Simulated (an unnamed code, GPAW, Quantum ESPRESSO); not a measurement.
# Monolayer T-VS2: surface electronic structure, part 3 of 9

Wanted: the bands by layer, the work function or ionisation potential, and valence spectra of monolayer T-VS2.

unnamed code, Quantum ESPRESSO 7.5 and GPAW 26.7.0; DFT, LDA, plane-wave PAW, default files, scalar-relativistic (the session's first sound run).

So far, work function, upper face (eV): step 3 (relaxing the atoms) 5.69.

### 4. Bands by layer (continued)

A(k,E), middle over k along the path and E. Zero: Fermi level.

Ten even steps from '_' (0.0 eV⁻¹) to '@' (6.7 eV⁻¹), each cell a mean:
```
++..__________--==::__________::____::::__________::..__..++
__::::::..::::..________________..::..______________..::..__
______::::..______________________________..::----::..______
::==------------::..__________..::--==****++======++**##++::
%%##**--::::::::------..__..::::::::..__....::::::......++@@
____..--==::__________________________________________::..__
__________..----::----**@@##--::::________________..::______
____________________----__::==::..::--::________..__________
________________..::..________..::::..::------::____________
__________________..__________..____________________________
______________..::....______....____________________________
____________::....::::::==::::::--::....................____
----::__..::____..____::::::..__________..........____..::--
____..--..________....______....________________..::::..____
________....____....____________..______................____
__________..::::__________________......____________________
..____..::........________________......__________________..
........__________....______..::..______..________________..
______________________......________________________________
____________________________________________________________
____________________________________________________________
____________________________________________________________
```
Columns: k along the path (Å⁻¹) from 0 to 3.25; rows upwards: E (eV) from -7.7 to 3.28.

Peaks of A(k,E) at the labelled points: for each region the eleven nearest the zero at most, each over 6 % of that point's highest, and the highest may be left out; weight and spread sum the levels within three half widths or 0.3 eV, so near peaks share levels. Peaks of the spectral function, the first 40 of 63 rows:

```tsv
point	weight on	E (eV)	A (1/eV)	weight near the peak	rms spread of levels (eV)
K	total	-5.24	25.52	6	0.088
K	total	-5.06	13.86	6	0.088
K	total	-3.64	12.53	2	0.005
K	total	-2.98	23.97	4	0.012
K	total	1.2	23.59	6	0.063
K	total	3.16	20.45	4	0.025
K	top	-5.24	6.925	1.738	0.091
K	top	-5.06	4.462	1.738	0.091
K	top	-3.64	4.86	0.78	0.005
K	top	-2.98	6.227	1.038	0.012
K	top	1.2	2.104	0.507	0.05
K	top	3.16	2.713	0.531	0.025
K	middle	-5.24	5.273	1.022	0.071
K	middle	-5.06	1.474	1.022	0.071
K	middle	-2.98	8.02	1.342	0.012
K	middle	1.2	16.7	4.27	0.063
K	middle	3.16	12.43	2.43	0.025
Γ	total	-5.86	11.93	2	0.012
Γ	total	-2.66	22.74	6	0.114
Γ	total	-2.42	13.67	6	0.114
Γ	total	-0.04	23.94	6	0.044
Γ	total	0.04	23.71	6	0.044
Γ	total	0.94	25.44	4	0.001
Γ	top	-5.86	2.849	0.478	0.012
Γ	top	-2.66	2.952	1.124	0.12
Γ	top	-2.42	4.054	1.124	0.12
Γ	top	-0.02	1.793	0.451	0.044
Γ	top	0.04	1.814	0.451	0.044
Γ	top	0.94	9.577	1.511	0.001
Γ	middle	-5.86	4.629	0.776	0.012
Γ	middle	-2.66	12.12	2.403	0.073
Γ	middle	-2.42	2.03	2.403	0.073
Γ	middle	-0.04	15.89	3.973	0.043
Γ	middle	0.04	15.63	3.973	0.043
Γ	middle	0.94	1.049	0.153	0.001
M	total	-6.62	12.25	2	0.01
M	total	-5.34	12.61	2	0.005
M	total	-3.76	11.62	2	0.016
M	total	-2.96	11.63	2	0.016
M	total	-2.42	12.33	2	0.007
```

The DOS has structure finer than the step of the table below, so its rows give means over 1 eV, whole bins alone (the curve runs from -16.7 to 6.83 eV). Peaks (eV: height): total -5.2: 4.05, -3.7: 3.35, -2.7: 3.49, 1.2: 4.93; S 3p -5.2: 3.17, -3.7: 2.20, -2.4: 2.45, 1.1: 1.45; V 3d 0.0: 1.81, 1.3: 3.53, 1.7: 3.19, 3.9: 1.51; S 3s -12.2: 2.63; V 4p* 6.7: 2.37.

* holds the states left over by the projection beside any projected weight of its own. The DOS by E, zero at the Fermi level; means over each step; values in states/eV/cell:

```tsv
E (eV)	total	S 3p	V 3d	S 3s	V 4p*	V 4s
-16	0	0	0	0	0	0
-15	0.148	0.00358	1.2e-4	0.0829	3.0e-4	0.0613
-14	0.555	0.0271	0.00371	0.372	0.00412	0.147
-13	1.82	0.0791	0.124	1.49	0.0148	0.102
-12	1.48	0.0347	0.123	1.29	0.0113	0.0192
-11	0	0	0	0	0	0
-10	0	0	0	0	0	0
-9	0	0	0	0	0	0
-8	0	0	0	0	0	0
-7	0.0822	0.0584	0.0158	7.1e-4	8.0e-4	0.00651
-6	0.941	0.663	0.184	0.0287	0.0140	0.0512
-5	2.43	1.81	0.459	0.0634	0.0559	0.0412
-4	2.18	1.44	0.572	0.0774	0.0527	0.0290
-3	2.91	1.78	0.978	0.0876	0.0474	0.0153
-2	2.35	1.77	0.453	0.0683	0.0563	0.00840
-1	1.21	0.698	0.461	0.0146	0.0313	0.00204
0	1.58	0.421	1.11	0.00776	0.0393	0.00239
1	2.76	0.849	1.85	0.0135	0.0372	0.0120
2	1.80	0.331	1.41	0.00906	0.0301	0.0238
3	1.97	0.754	1.02	0.0682	0.116	0.00466
4	1.79	0.717	0.886	0.0699	0.0900	0.0276
5	0.215	0.00222	0.00377	0.00639	0.193	0.0102
6	1.15	0.0140	0.0185	0.0139	1.07	0.0399
```

This run's widths, added to any smearing of the DOS itself: Gaussian 0.6 eV, Lorentzian 0.05 eV plus 0.05 an eV of depth. The intensity by binding energy, zero at the Fermi level; values in % of the maximum within 13 eV:

```tsv
binding energy (eV)	21.2 eV	60 eV	1486.7 eV	2150 eV	8047.8 eV
-1.0	1.12	1.25	0.618	0.481	0.266
-0.5	4.86	6.53	1.71	1.19	0.462
0.0	39.6	56.4	11.5	7.48	2.07
0.5	50.2	67.1	16.1	10.8	3.23
1.0	44.3	47.2	18.4	13.0	4.33
1.5	54.2	46.2	27.4	20.0	7.57
2.0	71.2	59.5	37.9	28.1	11.5
2.5	96.2	90.9	47.2	34.6	13.9
3.0	94.2	95.4	44.8	32.9	13.7
3.5	81.2	78.5	40.4	29.9	12.8
4.0	66.6	62.0	34.7	26.0	11.6
4.5	55.0	48.6	29.6	22.2	9.96
5.0	67.1	54.9	36.5	27.3	11.6
5.5	55.5	44.2	31.0	23.3	10.3
6.0	29.2	24.1	16.8	12.8	6.20
6.5	14.8	12.4	8.70	6.71	3.42
7.0	5.22	4.56	3.59	2.88	1.72
7.5	2.12	2.06	2.07	1.79	1.32
8.0	1.28	1.43	1.83	1.66	1.38
8.5	0.902	1.20	1.92	1.81	1.61
9.0	0.681	1.14	2.24	2.15	2.01
9.5	0.537	1.22	2.83	2.77	2.65
10.0	0.436	1.48	3.91	3.85	3.77
10.5	0.363	2.06	6.03	5.98	5.92
11.0	0.307	3.58	11.2	11.1	11.1
11.5	-	8.67	28.1	28.1	28.1
12.0	-	22.1	71.7	71.7	71.7
12.5	-	31.2	99.7	99.7	99.7
13.0	-	24.7	83.3	83.3	83.5
13.5	-	15.0	55.8	56.0	56.5
14.0	-	8.41	33.5	33.7	34.3
14.5	-	5.03	20.7	20.9	21.5
15.0	-	2.82	11.4	11.5	11.8
15.5	-	1.52	5.74	5.77	5.89
16.0	-	0.961	3.41	3.41	3.46
16.5	-	0.689	2.34	2.34	2.35
```

Maxima picked by a test of local sharpness, so broad peaks and shoulders can be missing; peaks within 0.45 eV of a curve's cut are left out. Valence peaks, by row:

```tsv
photon energy (eV)	binding energy (eV)	height (% of the maximum within 13 eV)	main shell	its share (%)
21.2	5.15	68.9	S 3p	70.65
21.2	2.7	100	S 3p	55.42
21.2	0.3	54.18	V 3d	76.95
60	12.5	31.26	S 3s	61.99
60	5.1	55.51	V 3d	61.31
60	2.8	100	V 3d	75.88
60	0.25	75.35	V 3d	93.01
1487	12.5	100	S 3s	96.66
1487	5.15	37.68	S 3p	75.56
1487	2.6	47.64	S 3p	69.38
1487	0.35	16.4	V 3d	47.43
2150	12.5	100	S 3s	97.41
2150	5.15	28.13	S 3p	73.1
2150	2.6	34.89	S 3p	68.42
8048	12.5	100	S 3s	98.17
8048	5.15	11.89	S 3p	50.49
8048	2.7	14.06	S 3p	48.64
```

From the Fermi level. Planar mean, electrostatic potential against z:

```tsv
z (Å)	planar mean, electrostatic potential (eV)
0.0	5.66
0.5	5.66
1.0	5.66
1.5	5.66
2.0	5.66
2.5	5.66
3.0	5.66
3.5	5.66
4.0	5.66
4.5	5.66
5.0	5.64
5.5	5.55
6.0	5.07
6.5	2.79
7.0	-5.44
7.5	-9.10
8.0	-7.34
8.5	-9.14
9.0	-10.6
9.5	-7.89
10.0	-8.31
10.5	-8.69
11.0	-2.43
11.5	3.92
12.0	5.31
12.5	5.59
13.0	5.65
13.5	5.66
14.0	5.66
14.5	5.66
15.0	5.66
15.5	5.66
16.0	5.66
16.5	5.66
17.0	5.66
17.5	5.66
```

The intensity has structure finer than the step of the table below, so its rows give means over 1 eV, whole bins alone (the curve runs from -16.7 to 1.43 eV). Peaks (eV: height): S K-beta -2.6: 100.0; S K-beta, E along x -5.2: 88.7, -2.8: 88.4; S K-beta, E along y -5.2: 88.7, -2.8: 88.4; S K-beta, E along z -2.4: 129; S L2,3 -12.5: 99.9.

Shapes are the site's partial DOS without matrix elements, which overweights lines from ligand s bands. The intensity by emission energy less the core level's binding energy, zero at the Fermi level; means over each step; values in % of the unpolarised maximum:

```tsv
emission energy less the core level's binding energy (eV)	S K-beta	S K-beta, E along x	S K-beta, E along y	S K-beta, E along z	S L2,3	V L-alpha
-16	0.648	0.666	0.666	0.611	3.30	0.508
-15	1.11	1.16	1.16	1.02	10.8	0.939
-14	2.18	2.42	2.42	1.71	32.7	2.77
-13	3.38	3.81	3.81	2.52	79.8	10.1
-12	2.74	2.81	2.81	2.58	68.4	9.96
-11	1.82	1.86	1.86	1.74	12.3	2.52
-10	2.01	2.09	2.09	1.84	3.77	1.30
-9	2.88	3.07	3.07	2.52	1.92	1.31
-8	5.17	5.73	5.73	4.05	1.22	1.97
-7	14.4	17.2	17.2	8.64	1.06	6.02
-6	45.0	52.6	52.6	29.7	2.55	22.7
-5	77.3	81.5	81.5	68.9	4.42	44.7
-4	80.2	68.3	68.3	104	5.37	61.4
-3	95.0	84.7	84.7	116	6.26	91.7
-2	86.9	73.2	73.2	114	4.75	59.1
-1	47.5	47.0	47.0	48.3	1.48	56.5
0	19.4	18.4	18.4	20.5	0.637	59.5
```

Sums over each group's atoms; left-over states aren't shared out by site. Site centres, by row:

```tsv
group	element	shell	occupied states	centre of occupied part (eV)	centre up to the window's top (eV)
layer 1	S	3s	1.792	-11.91	-11.09
layer 1	S	3p	4.305	-3.574	-2.079
layer 2	V	4s	0.4844	-10.89	-5.903
layer 2	V	3d	3.992	-3.321	-0.1759
layer 3	S	3s	1.792	-11.91	-11.09
layer 3	S	3p	4.305	-3.574	-2.079
```

Window up to 6.8 eV. Shell moments, by row:

```tsv
element	shell	occupied states an atom	centre of occupied part (eV)	rms width of occupied part (eV)	centre up to the window's top (eV)	rms width up to the window's top (eV)
S	3s	1.792	-11.91	2.848	-11.09	4.454
S	3p	4.305	-3.574	1.977	-2.079	3.172
V	4s	0.4844	-10.89	4.285	-5.903	8.329
V	4p*	0.3124	-4.042	3.304	4.774	3.528
V	3d	3.992	-3.321	2.918	-0.1759	3.354
```

The broadened DOS, unweighted empty DOS by E, zero at the Fermi level; read off at these points:

E (eV), broadened DOS, unweighted empty DOS (states/eV/cell) and a bar:
```
    -0.93       0.00 
    -0.72       0.01 
    -0.42       0.10 #
    -0.23       0.34 ###
    -0.03       0.74 ######
     0.07       0.91 #######
     0.28       1.06 ########
     0.57       1.17 #########
     0.78       1.71 #############
     1.07       3.21 #########################
     1.27       3.85 ##############################
     1.38       3.91 ##############################
     1.57       3.55 ###########################
     1.77       2.72 #####################
     2.08       1.33 ##########
     2.27       1.04 ########
     2.58       1.55 ############
     2.77       1.87 ##############
     3.08       1.94 ###############
     3.27       2.09 ################
     3.58       2.57 ####################
     3.67       2.62 ####################
     3.77       2.55 ####################
     4.08       1.58 ############
     4.28       0.76 ######
     4.58       0.13 #
     4.78       0.08 #
     5.08       0.24 ##
     5.28       0.43 ###
     5.58       0.68 #####
     5.78       0.85 ######
     6.08       1.24 ##########
     6.28       1.61 ############
```

Recipe: projected DOS times atomic cross section and asymmetry factor (unpolarised light, 60° from the beam), occupied states only, Fermi edge at 20 K, a Lorentzian width of 0.05 eV growing by 0.05 eV per eV of binding energy, and a resolution of 0.6 eV. Each atom is damped by exp[−depth/(λ cos θ)], θ = 30° from the normal, λ from the universal curve. Curves are cut 10 eV under the photon energy, above any shell that the free atom's threshold puts out of reach, or at the lower edge of the window: 11.2 eV at 21.2 eV, 16.7 eV at 60 eV, 16.7 eV at 1486.7 eV, 16.7 eV at 2150 eV and 16.7 eV at 8047.8 eV. A star in tables and legends marks shells that hold the states left over by the projection (1.3 % of the filled ones), a stand-in for orbitals that the files don't project on. Matrix elements of the solid and inelastic losses aren't modelled, nor non-dipole terms, which matter above 3 keV.

How the area divides among the shells (%):

```tsv
shell	21.2 eV	60 eV	1486.7 eV	2150 eV	8047.8 eV
S 3s	0.0	10.4	56.1	64.5	84.5
S 3p	57.9	22.2	33.4	27.6	10.5
V 4s	0.1	0.3	1.9	2.4	4.2
V 3d	41.9	67.1	8.2	5.2	0.7
```

Regions along c: top from 10.0 to 14.4 Å, middle from 8.3 to 9.5 Å.

States with weight above 0.08 nearest the zero at K of the zone, within the window kept, -6.6 to 3.3 eV (levels that the program groups as degenerate share a row):

```tsv
E (eV)	weight, total	weight, top	weight, middle	spin
-3.64	1.00	0.39	0.04	up
-3.63	1.00	0.39	0.04	down
-3.00	2.00	0.52	0.67	up
-2.97	2.00	0.52	0.67	down
1.14	2.00	0.22	1.38	up
1.21	2.00	0.22	1.38	down
1.22	1.00	0.03	0.76	up
1.32	1.00	0.03	0.76	down
3.13	2.00	0.27	1.21	up
3.18	2.00	0.27	1.22	down
```

States with weight above 0.08 nearest the zero at Γ of the zone, within the window kept, -6.6 to 3.3 eV (levels that the program groups as degenerate share a row):

```tsv
E (eV)	weight, total	weight, top	weight, middle	spin
-2.68	2.00	0.25	1.09	up
-2.64	2.00	0.25	1.08	down
-2.43	1.00	0.31	0.12	up
-2.42	1.00	0.31	0.12	down
-0.05	2.00	0.07	1.51	up
-0.03	1.00	0.15	0.47	up
0.04	2.00	0.07	1.51	down
0.05	1.00	0.16	0.47	down
0.94	2.00	0.76	0.08	up
0.94	2.00	0.76	0.08	down
```

States with weight above 0.08 nearest the zero at M of the zone, within the window kept, -6.6 to 3.3 eV (levels that the program groups as degenerate share a row):

```tsv
E (eV)	weight, total	weight, top	weight, middle	spin
-2.42	1.00	0.30	0.21	up
-2.40	1.00	0.30	0.21	down
-0.97	1.00	0.15	0.51	up
-0.94	1.00	0.35	0.08	up
-0.94	1.00	0.35	0.08	down
-0.90	1.00	0.15	0.51	down
1.29	1.00	0.00	0.94	up
1.38	1.00	0.00	0.94	down
1.86	1.00	0.05	0.77	up
1.96	1.00	0.05	0.77	down
```

The largest force component on a free atom is 0.121 eV/Å. The relaxation held a dispersion term that this run leaves out, so the two needn't agree; the term doesn't enter the levels. At the Fermi level the DOS is 2.52 states/eV a cell, and on the broadened curves V 3d holds 73 % of the total there.

### 5. With spin–orbit coupling

This step: DFT, LDA, plane-wave PAW, default files, with spin-orbit coupling (unnamed code).

Spin–orbit coupling splits and shifts levels of heavy atoms, so the bands are solved again with spinors.

Input file input.yaml:

```yaml
crystal:
  lattice:
    - [3.0504200348, 0.0, 0.0]
    - [-1.5252100174, 2.6417412424, 0.0]
    - [0.0, 0.0, 17.8404779263]
  atoms:
    - { symbol: S, position: [0.3333333333, 0.6666666667, 0.5824845233] }
    - { symbol: V, position: [0.0, 0.0, 0.5], spin: 2.0, spin_axis: [0, 0, 1] }
    - { symbol: S, position: [0.6666666667, 0.3333333333, 0.4175154767] }
magnetization:
  noncollinear: true
  spin_orbit: true
kpoints:
  mp_grid: { grid: [18, 18, 1] }
  band_path:
    path:
      - [0.3333333333333, 0.3333333333333, 0.0]
      - [0.0, 0.0, 0.0]
      - [0.5, 0.0, 0.0]
      - [0.3333333333333, 0.3333333333333, 0.0]
    npoints: 20
scf:
  occupations: { method: fermi_dirac, width: 0.05 }
  n_extra_bands: 16
hamiltonian:
  xc: lda
  pseudopotentials: { kind: paw_fr }
output:
  forces: true
  write_potential: true
  volumetric_format: []
  fatbands: true
```

Command:

```sh
dft run input.yaml --threads 4 --pin off --max-ram 12288MiB --backend cpu --events-out ev --progress --plain --runs-dir out
```

Numbers of over 12 decimals in the logs are rounded to 6 here.

What it wrote:

```text
[...]
Crystal: 3 atoms, lattice volume = 143.766 Å³
Basis set: ecut = 420 eV, 2783 PW (Γ)
Bands: 41, of which v1, the nominal top of the filled ones, is band 25 counted from 1 (24 counted from 0)
Symmetry: 6 space group operations + 6 with time reversal
[...]
k-points: 37 of 324 (time reversal used)
Projection manifold: j_resolved (fully-relativistic pseudo-atomic orbitals)
[...]
Starting moments: Σ|m| = 2 μB on 1 of 3 sites
[...]
SCF iter   1: F=—  HF=-4602.739071 eV  |F-HF|=—  |Δ(HF+E_count)|=         —  Δρ=6.13e-2  dr2=2.48e0  dr2_m=1.24e0  ethr=3.10e-3  |M|=7.16e-1 ∫|m|=1.05e0 μB  |m|>n=1.6e-1 m-floor=0.0e0 τ_xc=4.9e-49  β_m=0.30  ⟨swp⟩=12.2  Hψ=11154  notcnv=0  defer=93
[...]
SCF iter   9: F=—  HF=-4602.331011 eV  |F-HF|=—  |Δ(HF+E_count)|=   6.20e-3  Δρ=1.03e-2  dr2=3.38e-6  dr2_m=3.47e-2  ethr=3.63e-8  |M|=3.91e-1 ∫|m|=5.30e-1 μB  |m|>n=1.8e-1 m-floor=0.0e0 τ_xc=1.2e-20  β_m=0.30  ⟨swp⟩=3.1  Hψ=3000  notcnv=0  defer=255
[...]
spin-set hold released at iteration 9 (site moments contracting): the magnetisation degrees of freedom join the quasi-Newton model from the next iteration; the mixer history was flushed
SCF iter  10: F=—  HF=-4602.335379 eV  |F-HF|=—  |Δ(HF+E_count)|=   4.37e-3  Δρ=8.56e-3  dr2=7.41e-6  dr2_m=2.41e-2  ethr=1.35e-8  |M|=3.72e-1 ∫|m|=4.96e-1 μB  |m|>n=1.8e-1 m-floor=0.0e0 τ_xc=1.1e-20  β_m=0.43  ⟨swp⟩=3.7  Hψ=2981  notcnv=0  defer=255
[...]
SCF iter  29: F=-4602.347723 eV  HF=-4602.347723 eV  |F-HF|=4.55e-12  |Δ(HF+E_count)|=  5.46e-12  Δρ=3.22e-8  dr2=2.68e-12  dr2_m=3.37e-13  ethr=1.00e-12  |M|=1.19e-1 ∫|m|=1.31e-1 μB  |m|>n=1.4e-1 m-floor=0.0e0 τ_xc=8.3e-22  ⟨swp⟩=5.0  Hψ=6215  notcnv=0
at 1 of the mixer's solves, the last at iteration 25, it left a direction of its history that read negative out of its fit and stepped the other way along it
SCF 1 converged in 29 iterations: F = -4602.347723 eV  dr2 = 2.68e-12
[...]
SCF converged after 29 iterations
Magnetization: |M| = 0.1191 μB,  M = (+0.0000, -0.0000, +0.1191) μB
Absolute magnetization: 0.1308 μB (∫|m|, with the PAW one-centre terms)
  site 0: m = (+0.0000, -0.0000, +0.0004) μB, |m| = 0.0004 μB  (R = 0.95 Å)
  site 1: m = (+0.0000, -0.0000, +0.0912) μB, |m| = 0.0912 μB  (R = 0.95 Å)
  site 2: m = (+0.0000, +0.0000, +0.0004) μB, |m| = 0.0004 μB  (R = 0.95 Å)
Free energy (F): -4602.347723 eV
[...]
Internal energy: -4602.324873 eV  (E = F + TS)
E sigma→0 (E₀):  -4602.336298 eV
Entropy (-TS):   -0.022850 eV (-7.617 meV/atom)
Fermi energy:    -0.458219 eV
[...]
--- Forces (eV/Å), atoms counted from 1 ---
  atom   1  S      0.00000000    -0.00000000     0.12123010
  atom   2  V     -0.00000000    -0.00000000     0.00000000
  atom   3  S     -0.00000000     0.00000000    -0.12123010
  max |Σ_I F_I| component: 1.39e-17 eV/Å
--- Band table (eV; the first three rows and the last of 37) ---
  k-point 0: bands = [... 21 lower, -0.5044, -0.4985, -0.4218, -0.4166, -0.3995, 0.4409, 0.4428, 0.5282, ... 12 higher]
  k-point 1: bands = [... 21 lower, -0.7047, -0.6629, -0.5945, -0.4977, -0.4149, 0.5041, 0.5253, 0.6248, ... 12 higher]
  k-point 2: bands = [... 21 lower, -1.3915, -0.9728, -0.9159, -0.5319, -0.4488, 0.5810, 0.6258, 0.8384, ... 12 higher]
  k-point 36: bands = [... 21 lower, -3.4552, -3.4324, -3.4316, 0.6630, 0.6936, 0.7357, 0.7449, 0.7844, ... 12 higher]
```

Wall time 1.8 min (4 threads of Arm Neoverse V1, shared host); peak memory 0.97 GiB; 6.9 min of CPU time.

This step gave:

```yaml
free_energy: -4602.3477 eV
energy_at_zero_smearing: -4602.3363 eV
smearing_term_ts: 0.02285 eV
fermi_energy: -0.4582 eV
magnetization: 0.1191 μB
absolute_magnetization: 0.1308 μB
symmetry_operations: 6
work_function_upper_face: 5.664 eV
work_function_lower_face: 5.664 eV
```

The electronic bands at the labelled points (eV, zero at the Fermi level; # counts the bands kept):

```tsv
point	#8	#9	#10	#11	#12	#13	#14	#15
K	-3.00	-2.97	-2.97	1.12	1.15	1.19	1.20	1.24
halfway	-2.49	-1.46	-1.45	0.12	0.20	0.92	0.97	1.61
Γ	-0.05	-0.04	0.04	0.04	0.06	0.90	0.90	0.99
halfway	-1.66	-1.06	-1.03	-0.46	-0.39	1.26	1.34	1.48
M	-2.41	-0.97	-0.94	-0.94	-0.90	1.29	1.38	1.86
halfway	-2.81	-2.50	-2.49	0.23	0.29	1.36	1.44	1.67
K	-3.00	-2.97	-2.97	1.12	1.15	1.19	1.20	1.24
```

Side by side:

```tsv
quantity	this run	base run	difference
work function, upper face (eV)	5.6642	5.6647	-5.0e-4
work function, lower face (eV)	5.6642	5.6647	-5.0e-4
```

Of the bands kept, 3 cross the Fermi level on this path (spinor bands, one electron each).

[end of part 3 of 9]

[Logs are printed without paths, hosts, clocks, repeated set-up lines and the standing remarks that a program may print on its own settings, such as how far it seeks lower states.]

[Hosts, paths, dates, database ids (printed as entryN), source tags and the programs' standing remarks are cut or masked in the printed files.]

[Maps of the electrostatic potential energy from the unnamed code leave out the sawtooth potential of an applied field or a dipole correction, so their vacuum need not be flat; work functions include it.]
